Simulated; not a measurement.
# Where La_i (8-fold void) puts its levels in the gap of LaOF (R-3m)

Wanted: the transition levels of a self-interstitial in LaOF (R-3m), from a cell of 36 host atoms with 1 La put in.

Method: place-levels on PBEsol runs: charge-transition levels and formation energies with image-charge correction and potential alignment at the atomic sites.

### Step 1. The structure

The cell holds 37 atoms: 13 La, 12 O and 12 F. Its edges and angles: a = 8.026 Å, b = 12.040 Å, c = 7.079 Å, α = 73.5°, β = 73.5°, γ = 60.0°. It derives from LaOF (space group R-3m). Nearest the centre at fractional (0.750, 0.500, 0.500): La37 at 0.00 Å, F35 at 2.44 Å, F12 at 2.44 Å, F11 at 2.44 Å, F24 at 2.44 Å, F30 at 2.44 Å, F29 at 2.44 Å, O28 at 2.47 Å.

The host's dielectric constants go in as inputs: (3.78, 3.78, 3.47) for the electrons alone, (15.02, 15.02, 13.46) with the ions, computed on the host (DFPT, PBEsol).

The cell's shortest repeat is 7.1 Å.

### Step 2. Charge states

Levels follow from differences of total energies between charge states, each relaxed by itself.

The atoms start from small random displacements, which break the site symmetry. Forces are taken at one point at (¼, ¼, ¼). The cell holds 1 electron fewer than the neutral one, with a uniform background that keeps it neutral on the whole.

One of the inputs; charge, spin and start change from state to state.

Contents of qp1.relax_smeared/input.yaml:

```yaml
crystal:
  lattice:
    - [-4.01323029, 6.95111876, 0.0]
    - [-12.03969086, 0.0, 0.0]
    - [-2.00661514, 1.15851979, 6.68937331]
  atoms:
    - { symbol: La, position: [0.12912111, 0.08608074, 0.22527337] }
    - { symbol: La, position: [0.37087889, 0.2472526, 0.77472663] }
    - { symbol: O, position: [0.1884472, 0.12563147, 0.86931681] }
    - { symbol: O, position: [0.3115528, 0.20770187, 0.13068319] }
    - { symbol: F, position: [0.06449263, 0.04299509, 0.6130442] }
    - { symbol: F, position: [0.43550737, 0.29033824, 0.3869558] }
    - { symbol: La, position: [0.12912111, 0.41941407, 0.22527337] }
    - { symbol: La, position: [0.37087889, 0.58058593, 0.77472663] }
    - { symbol: O, position: [0.1884472, 0.4589648, 0.86931681] }
    - { symbol: O, position: [0.3115528, 0.5410352, 0.13068319] }
    - { symbol: F, position: [0.06449263, 0.37632842, 0.6130442] }
    - { symbol: F, position: [0.43550737, 0.62367158, 0.3869558] }
    - { symbol: La, position: [0.12912111, 0.7527474, 0.22527337] }
    - { symbol: La, position: [0.37087889, 0.91391926, 0.77472663] }
    - { symbol: O, position: [0.1884472, 0.79229813, 0.86931681] }
    - { symbol: O, position: [0.3115528, 0.87436853, 0.13068319] }
    - { symbol: F, position: [0.06449263, 0.70966176, 0.6130442] }
    - { symbol: F, position: [0.43550737, 0.95700491, 0.3869558] }
    - { symbol: La, position: [0.62912111, 0.08608074, 0.22527337] }
    - { symbol: La, position: [0.87087889, 0.2472526, 0.77472663] }
    - { symbol: O, position: [0.6884472, 0.12563147, 0.86931681] }
    - { symbol: O, position: [0.8115528, 0.20770187, 0.13068319] }
    - { symbol: F, position: [0.56449263, 0.04299509, 0.6130442] }
    - { symbol: F, position: [0.93550737, 0.29033824, 0.3869558] }
    - { symbol: La, position: [0.62912111, 0.41941407, 0.22527337] }
    - { symbol: La, position: [0.87087889, 0.58058593, 0.77472663] }
    - { symbol: O, position: [0.6884472, 0.4589648, 0.86931681] }
    - { symbol: O, position: [0.8115528, 0.5410352, 0.13068319] }
    - { symbol: F, position: [0.56449263, 0.37632842, 0.6130442] }
    - { symbol: F, position: [0.93550737, 0.62367158, 0.3869558] }
    - { symbol: La, position: [0.62912111, 0.7527474, 0.22527337] }
    - { symbol: La, position: [0.87087889, 0.91391926, 0.77472663] }
    - { symbol: O, position: [0.6884472, 0.79229813, 0.86931681] }
    - { symbol: O, position: [0.8115528, 0.87436853, 0.13068319] }
    - { symbol: F, position: [0.56449263, 0.70966176, 0.6130442] }
    - { symbol: F, position: [0.93550737, 0.95700491, 0.3869558] }
    - { symbol: La, position: [0.75, 0.5, 0.5] }
  host:
    repeats: [2, 3, 1]
    atoms:
      - { symbol: La, position: [0.25824221, 0.25824221, 0.22527337] }
      - { symbol: La, position: [0.74175779, 0.74175779, 0.77472663] }
      - { symbol: O, position: [0.3768944, 0.3768944, 0.86931681] }
      - { symbol: O, position: [0.6231056, 0.6231056, 0.13068319] }
      - { symbol: F, position: [0.12898527, 0.12898527, 0.6130442] }
      - { symbol: F, position: [0.87101473, 0.87101473, 0.3869558] }
total_charge: 1
basis:
  ecutwfc: 420
  xc_grid: 2
hamiltonian:
  xc: pbesol
kpoints:
  mp_grid: { grid: [1, 1, 1], shift: [0.25, 0.25, 0.25] }
scf:
  occupations: { method: fermi_dirac, width: 0.01 }
  max_iter: 60
output:
  forces: true
  charged_corrections:
    epsilon: [3.78, 3.78, 3.47]
    static_epsilon: [15.02, 15.02, 13.46]
    defect_position: [0.75, 0.5, 0.5]
relax:
  f_tol: 0.02
  max_steps: 80
  random_displacement: { seed: 4866 }
checkpoint:
  write: "../qp1.relax_smeared.run"
  compress: false
  write_wavefunctions: true
  write_every: 100000
```

On the command line:

```sh
$ dft run input.yaml --threads 2 --pin off --max-ram 3768MiB --backend cpu --events-out ev --progress --plain --runs-dir out
```

The run of this state that the levels use, under PBEsol:

Contents of qp1.point/input.yaml:

```yaml
crystal:
  checkpoint: "../qp1.relax_smeared.run"
  host: checkpoint
total_charge: 1
basis:
  ecutwfc: 420
  xc_grid: 2
hamiltonian:
  xc: pbesol
kpoints:
  mp_grid: { grid: [1, 1, 1], shift: [0.25, 0.25, 0.25] }
scf:
  occupations: { method: fermi_dirac, width: 0.01 }
  max_iter: 60
output:
  forces: true
  eigenvalues: true
  charged_corrections:
    epsilon: [3.78, 3.78, 3.47]
    static_epsilon: [15.02, 15.02, 13.46]
    defect_position: [0.75, 0.5, 0.5]
  eigenstates: { localisation: true }
  populations: true
  band_densities: [{ bands: [v1, v1] }, { bands: [c1, c1] }]
  write_density: true
  write_potential: true
  volumetric_format: npy
checkpoint:
  read: "../qp1.relax_smeared.run"
  write: "../qp1.point.run"
  compress: false
  write_wavefunctions: false
  write_every: 100000
```

On the command line:

```sh
$ dft run input.yaml --threads 2 --pin off --max-ram 3768MiB --backend cpu --events-out ev --progress --plain --runs-dir out
```

Relaxations under PBEsol at one point at (¼, ¼, ¼); times on 2 threads of Arm Neoverse V2, shared host:

```
charge  moment (μB)  occupations        outcome  steps  largest displacement against the far atoms (Å)     time
     0            1        fixed      converged      7                                            0.21  3.2 min
    +1            0        fixed  not converged      1                                               -     52 s
    +1            0  fermi-dirac      converged      5                                            0.21     96 s
    +2            1        fixed      converged      7                                            0.25  3.2 min
    +3            0        fixed      converged      6                                            0.27     54 s
```

Single points under PBEsol at one point at (¼, ¼, ¼); times on 2 threads of Arm Neoverse V2, shared host:

```
charge  moment (μB)  occupations    outcome  time
     0            1  fermi-dirac  converged  29 s
    +1            0  fermi-dirac  converged  13 s
    +2            1  fermi-dirac  converged  41 s
    +3            0  fermi-dirac  converged  12 s
```

Distances (Å) from La37 to the nearest atoms after relaxation with PBEsol:

```
charge  moment (μB)      1.      2.      3.      4.      5.      6.
     0            1  O 2.39  O 2.39  F 2.46  F 2.46  F 2.47  F 2.47
    +1            0  O 2.39  O 2.39  F 2.44  F 2.44  F 2.45  F 2.45
    +2            1  O 2.37  O 2.37  F 2.42  F 2.42  F 2.43  F 2.43
    +3            0  O 2.34  O 2.34  F 2.38  F 2.38  F 2.40  F 2.40
```

### Step 3. Levels against the band edges, PBEsol

A charged cell interacts with its images and the background, and its potential has another zero than the host's. place-levels removes the first by a point-charge model, screened by the static dielectric constant since the ions have relaxed around the charge, and the second by comparing potentials at atoms far from the defect.

The host is a run of the defect-free crystal in the same cutoffs, grids and k-points, so that basis and sampling errors cancel in part in the differences. The host is run in a cell of 6 atoms on a matching mesh. Its band edges are searched through the zone by a band path, so the gap is smaller than, or equal to, that on the mesh. Chemical potentials are energies per atom of La (dhcp), run with the same functional and cutoff.

Contents of levels.point.yaml:

```yaml
host:
  run: host.point.run
states: [q0_M1.point.run, qp1.point.run, qp2_M1.point.run, qp3.point.run]
geometry_from:
  q0_M1.point.run: q0_M1.relax.run
  qp1.point.run: qp1.relax_smeared.run
  qp2_M1.point.run: qp2_M1.relax.run
  qp3.point.run: qp3.relax.run
  host.point.run: host.relax.run
chemical_potentials:
  La:
    energy: -6161.276904
    dataset: "<sha256 of the dataset>"
```

On the command line:

```sh
$ dft place-levels levels.point.yaml -- --threads 2 --pin off --max-ram 3768MiB
```

Elapsed: 0.18 s, on 2 threads of Arm Neoverse V2, shared host.

The runs that follow: another choice.

**Question.** What will these runs give for the gap of the host and level (plus 3/plus 2)?

Of the charges placed (0, +1, +2 and +3), the lowest changes at 2.58 eV (+3/+2), 3.16 eV (+2/+1) and 3.31 eV (+1/0) above the valence top, in a gap of 4.21 eV. (+2/+1) and (+1/0) lie nearer to a band edge than the share of the finite-size correction in them (1.24 and 1.02 eV), and that correction holds for a localised charge alone. Charges above +3 and below 0 were not placed, so these runs say nothing of levels that involve them.

```
gap of the host                                                             : 4.21 eV (PBEsol)
level (plus 3/plus 2)                                                       : 2.58 eV above the valence top
level (plus 2/plus 1)                                                       : 3.16 eV above the valence top
level (plus 1/0)                                                            : 3.31 eV above the valence top
lowest of the charges placed, just above the valence top (0.02 eV)          : +3
lowest of the charges placed, just below the conduction bottom (0.02 eV)    : 0
lowest formation energy at mid-gap of the charges run, elemental references : 1.43 eV
```

States placed: +3 at 0 μB; +2 at 1 μB; +1 at 0 μB; 0 at 1 μB. Other spin states or structures, where not listed, weren't placed. Corrections reach 3.8 eV, so the cell is small for these charges and their levels are rough. Charge +1 ran without spin polarisation alone, with filled and empty levels under 1 eV apart; a triplet, if lower, would move its levels. The program doubts the alignment of potentials for at least one state, a sign that the cell is small. What this leaves open: one k-point off the zone centre stands for the whole zone; the images are only 7.1 Å apart; PBEsol makes the gap too small and tends to spread out bound carriers; where a gas molecule sets a chemical potential or the host's formation energy, its binding is uncorrected; spin–orbit coupling, which can matter with heavy atoms, is left out.

[Logs are printed without paths, hosts, clocks, repeated set-up lines and the standing remarks that a program may print on its own settings, such as how far it seeks lower states.]

[Hosts, paths, dates, database ids (printed as entryN), source tags and the programs' standing remarks are cut or masked in the printed files.]

[Where a table of states has a column of steps, it counts the stored structures, which are thinned; the runs took as many ionic steps or more.]

[A defect's name tells the site on which it was built; relaxed atoms can leave that site.]

[For some hosts the program warned that the k-mesh of the response run may be too coarse for force constants and the static dielectric constant; such warnings are not shown here.]
